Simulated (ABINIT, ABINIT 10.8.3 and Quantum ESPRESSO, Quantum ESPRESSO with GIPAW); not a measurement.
# MgBr2 in space group P-3m1: GIPAW and the converse approach side by side

Aim: the absolute shielding of each site of MgBr2 in space group P-3m1 by linear response (GIPAW) and by the converse method, at several levels, with their costs.

Calculated with ABINIT 10.8.3 and Quantum ESPRESSO with GIPAW; DFT, plane-wave PAW; levels as the steps name them.

The database entry behind the starting cell has ideal inner coordinates that were not refined, so it need not match the best structure at ambient conditions.

## (1) The structure

The structure is trigonal, space group P-3m1 (No. 164). Conventional cell: a = 3.810 Å, b = 3.810 Å, c = 6.260 Å, α = 90.00°, β = 90.00°, γ = 120.00°. Br has 3 Mg at 2.70 Å nearest. Nearest to Mg lie 6 Br at 2.70 Å. Farther neighbours and most contacts between anions are not listed.

## (2) GIPAW: ground state

GIPAW goes first: it uses the crystal's symmetry and gives all sites in one run, so it is the cheaper road.

A patched development version of Quantum ESPRESSO; PAW files made with ld1.x from the pslibrary 1.0.0 recipes.

Contents of scf.in:

```
&control
  calculation = 'scf'
  prefix = 'x'
  outdir = './tmp/'
  pseudo_dir = './'
/
&system
  ibrav = 0
  nat = 3
  ntyp = 2
  ecutwfc = 65
  ecutrho = 390
  nbnd = 24
/
&electrons
  conv_thr = 1.0d-10
  mixing_beta = 0.7
  electron_maxstep = 100
/
ATOMIC_SPECIES
  Br 79.904 Br.pbe-dn-kjpaw_psl.1.0.0-gipaw.UPF
  Mg 24.305 Mg.pbe-spnl-kjpaw_psl.1.0.0-gipaw.UPF
CELL_PARAMETERS angstrom
  3.81000000 0.00000000 0.00000000
  -1.90500000 3.29955679 0.00000000
  0.00000000 0.00000000 6.26000000
ATOMIC_POSITIONS crystal
  Br 0.66666667 0.33333333 0.75000000
  Br 0.33333333 0.66666667 0.25000000
  Mg 0.00000000 0.00000000 0.00000000
K_POINTS automatic
  7 7 4 0 0 0
```

Run with:

```
$ mpirun -np 8 pw.x -nk 8 -in scf.in > scf.out
```

Numbers of over 12 decimals in the logs are rounded to 6 here.

The program printed:

```text
[...]
as large as its charge; the limit is 4.5
     Functions over the limit replaced by smooth ones with the moment of the charge, as mend_augmentation asks: 1
     This moves results (see INPUT_PW). Waves and levels in the save fit builds from 8.0dev_s219 on
     using ibrav=0 with symmetry is DISCOURAGED, use correct ibrav instead

     bravais-lattice index     =            0
     lattice parameter (alat)  =       7.1999  a.u.
     unit-cell volume          =     531.0697 (a.u.)^3
     number of atoms/cell      =            3
     number of atomic types    =            2
     number of electrons       =        44.00
     number of Kohn-Sham states=           24
     kinetic-energy cutoff     =      65.0000  Ry
     charge density cutoff     =     390.0000  Ry
     scf convergence threshold =      1.0E-10
     mixing beta               =       0.7000
     number of iterations used =            8  plain     mixing
     Exchange-correlation= SLA-PW-PBX-PBC
                           (   1   4   3   4   0   0   0)
[...]
Br               17.00    79.90400     Br( 1.00)
     Mg               10.00    24.30500     Mg( 1.00)

     12 Sym. Ops., with inversion, found
[...]
number of k points=    28
[...]
Dense  grid:    69207 G-vectors     FFT dimensions: (  45,  45,  75)

     Smooth grid:    37639 G-vectors     FFT dimensions: (  40,  40,  64)

     Check: negative core charge=   -0.000009

     Initial potential from superposition of free atoms

     starting charge      43.9990, renormalised to      44.0000
     Starting wfcs are   23 atomic +    1 random wfcs

     Self-consistent Calculation

     iteration #  1     ecut=    65.00 Ry     beta= 0.70
     Davidson diagonalization with overlap
     ethr =  1.00E-02,  avg # of iterations =  4.9

     Threshold (ethr) on eigenvalues was too large:
     Diagonalizing with lowered threshold

     Davidson diagonalization with overlap
     ethr =  1.45E-04,  avg # of iterations =  4.5

     total energy              =   -1043.46562723 Ry
     estimated scf accuracy    <       0.05967597 Ry

     iteration #  2     ecut=    65.00 Ry     beta= 0.70
     Davidson diagonalization with overlap
     ethr =  1.36E-04,  avg # of iterations =  2.2

     total energy              =   -1043.47635392 Ry
     estimated scf accuracy    <       0.01850411 Ry

     iteration #  3     ecut=    65.00 Ry     beta= 0.70
[...]
total energy              =   -1043.48114575 Ry
     estimated scf accuracy    <       0.00270135 Ry

[...]
total energy              =   -1043.48178785 Ry
[...]
total energy              =   -1043.48181562 Ry
[...]
total energy              =   -1043.48181663 Ry
[...]
iteration #  7     ecut=    65.00 Ry     beta= 0.70
     Davidson diagonalization with overlap
     ethr =  3.45E-10,  avg # of iterations =  2.1

     total energy              =   -1043.48181668 Ry
     estimated scf accuracy    <          4.8E-09 Ry

     iteration #  8     ecut=    65.00 Ry     beta= 0.70
     Davidson diagonalization with overlap
     ethr =  1.08E-11,  avg # of iterations =  3.3

     The highest empty levels of an scf can be off by 1 eV or more

     End of self-consistent calculation
     [one-electron energies left out]

     highest occupied, lowest unoccupied level (ev):     3.7871    8.0567

!    total energy              =   -1043.48181668 Ry
     total all-electron energy =    -10826.871930 Ry
     estimated scf accuracy    <          7.6E-11 Ry

     The total energy is the sum of the following terms:
     one-electron contribution =    -646.63744374 Ry
     hartree contribution      =     311.42597187 Ry
     xc contribution           =     -78.73883595 Ry
     ewald contribution        =    -327.07369779 Ry
     one-center paw contrib.   =    -302.45781106 Ry

     convergence has been achieved in   8 iterations
[...]
JOB DONE.
```

Run time: 16 s. Hardware: 8 MPI ranks of Arm Neoverse N1, shared host; peak memory 0.92 GiB.

## (3) GIPAW: response

Contents of nmr.in:

```
&inputgipaw
  job = 'nmr'
  prefix = 'x'
  tmp_dir = './tmp/'
  restart_mode = 'from_scratch'
  verbosity = 'low'
  q_gipaw = 0.01
  spline_ps = .true.
  conv_threshold = 1.0d-11
  use_nmr_macroscopic_shape = .false.
  pawproj(1) = .true.
  pawproj(2) = .true.
/
```

Run with:

```
$ mpirun -np 8 gipaw.x -in nmr.in > nmr.out
```

The program printed:

```text
[banner, memory and clock lines left out]
[a note of our patched build left out]

     Parallelizing q-star over 1 images

     IMPORTANT: XC functional enforced from input :
     Exchange-correlation= PBE
                           (   1   4   3   4   0   0   0)
     Any further DFT definition will be discarded
     Please, verify this is what you really want

     In Br.pbe-dn-kjpaw_psl.1.0.0-gipaw.UPF the largest augmentation function (projectors 1 and 2, L = 0) is 11.1 times
     as large as its charge; the limit is 4.5
     Functions over the limit replaced by smooth ones with the moment of the charge, as in the saved run: 1

     Check: negative core charge=   -0.000009
[...]
WARNING: some symmetry operations do not permute x, y and z, so the susceptibility and the shape term are
     wrong: all shieldings move alike (in wurtzite BN nosym gave 13 and 6 ppm more at 3 and 6 points an axis).
     Run pw.x with nosym, and raise the mesh until the susceptibility stays

     alpha_pv=    148.8363 eV

     spline_ps is .false., expect some extrapolation errors

     q-space interpolation up to    78.00 Rydberg

     GIPAW job: nmr
     NMR macroscopic correction: no
[...]
Computing the magnetic susceptibility     isolve=0    ethr=  0.1000E-10
     Starting from scratch
     k-point #    1 of    28      pool #  1    cpu time:       0.9
[...]
End of magnetic susceptibility calculation

     f-sum rule (1st term):
           -25.1019          0.0000          0.0000
             0.0000        -25.1019          0.0000
             0.0000          0.0000        -25.0965

     f-sum rule (2nd term):
            -0.2208          0.0000         -0.0000
             0.0000         -0.2208         -0.0000
             0.0000          0.0000         -0.2218

     f-sum rule (should be   -25.3177):
           -25.3226          0.0000         -0.0000
             0.0000        -25.3226         -0.0000
             0.0000          0.0000        -25.3184

[... susceptibilities left out ...]
     Contributions to the NMR chemical shifts: -------------------------------

     Macroscopic shape contribution in ppm:                    0.00
             0.0000          0.0000          0.0000
             0.0000          0.0000          0.0000
             0.0000          0.0000          0.0000

     Core contribution in ppm:

     Atom  1  Br  pos: (  0.500000  0.288675  1.232283)  core sigma:        2721.38
     Atom  2  Br  pos: ( -0.000000  0.577350  0.410761)  core sigma:        2721.38
     Atom  3  Mg  pos: (  0.000000  0.000000  0.000000)  core sigma:         412.82

     Bare contribution in ppm:

     Atom  1  Br  pos: (  0.500000  0.288675  1.232283)  bare sigma:          89.86
[...]
Atom  2  Br  pos: ( -0.000000  0.577350  0.410761)  bare sigma:          89.86
[...]
Atom  3  Mg  pos: (  0.000000  0.000000  0.000000)  bare sigma:          93.92
[...]
Diamagnetic contribution in ppm:

     Atom  1  Br  pos: (  0.500000  0.288675  1.232283)  dia sigma:         341.02
[...]
Atom  2  Br  pos: ( -0.000000  0.577350  0.410761)  dia sigma:         341.02
[...]
Atom  3  Mg  pos: (  0.000000  0.000000  0.000000)  dia sigma:         169.04
[...]
Paramagnetic contribution in ppm:

     Atom  1  Br  pos: (  0.500000  0.288675  1.232283)  para sigma:        -366.98
[...]
Atom  2  Br  pos: ( -0.000000  0.577350  0.410761)  para sigma:        -366.98
[...]
Atom  3  Mg  pos: (  0.000000  0.000000  0.000000)  para sigma:         231.18
[...]
Paramagnetic US occ-occ contribution in ppm:

     Atom  1  Br  pos: (  0.500000  0.288675  1.232283)  para_oo sigma:          -4.44
[...]
Atom  2  Br  pos: ( -0.000000  0.577350  0.410761)  para_oo sigma:          -4.44
[...]
Atom  3  Mg  pos: (  0.000000  0.000000  0.000000)  para_oo sigma:          -0.63
[...]
Paramagnetic US L_R Q_R contribution in ppm:

     Atom  1  Br  pos: (  0.500000  0.288675  1.232283)  para_lq sigma:        -536.50
[...]
Atom  2  Br  pos: ( -0.000000  0.577350  0.410761)  para_lq sigma:        -536.50
[...]
Atom  3  Mg  pos: (  0.000000  0.000000  0.000000)  para_lq sigma:        -356.67
[...]
Total NMR chemical shifts in ppm: ---------------------------------------
     (adopting the Simpson convention for anisotropy and asymmetry)-----------

     Atom  1  Br  pos: (  0.500000  0.288675  1.232283)  Total sigma:        2244.34
[...]
Br      1    anisotropy:    -13.98    eta:    0.0000
[...]
Atom  2  Br  pos: ( -0.000000  0.577350  0.410761)  Total sigma:        2244.34
[...]
Atom  3  Mg  pos: (  0.000000  0.000000  0.000000)  Total sigma:         549.66
[...]
Mg      3    anisotropy:     -3.97    eta:    0.0000
[...]
```

It took 6.1 min on 8 MPI ranks; peak memory 0.62 GiB; 49 min of CPU time.

The warning on the susceptibility touches the shape term alone, which is left out here.

(Continued in part 2 of 2.)

[Banner, clock, file and dataset-listing lines were taken out of the logs.]

[Logs are printed without paths, hosts, clocks, repeated set-up lines and the standing remarks that a program may print on its own settings, such as how far it seeks lower states.]

[Hosts, paths, dates, database ids (printed as entryN), source tags and the programs' standing remarks are cut or masked in the printed files.]

[This study's Quantum ESPRESSO runs used a patched development version (8.0dev).]
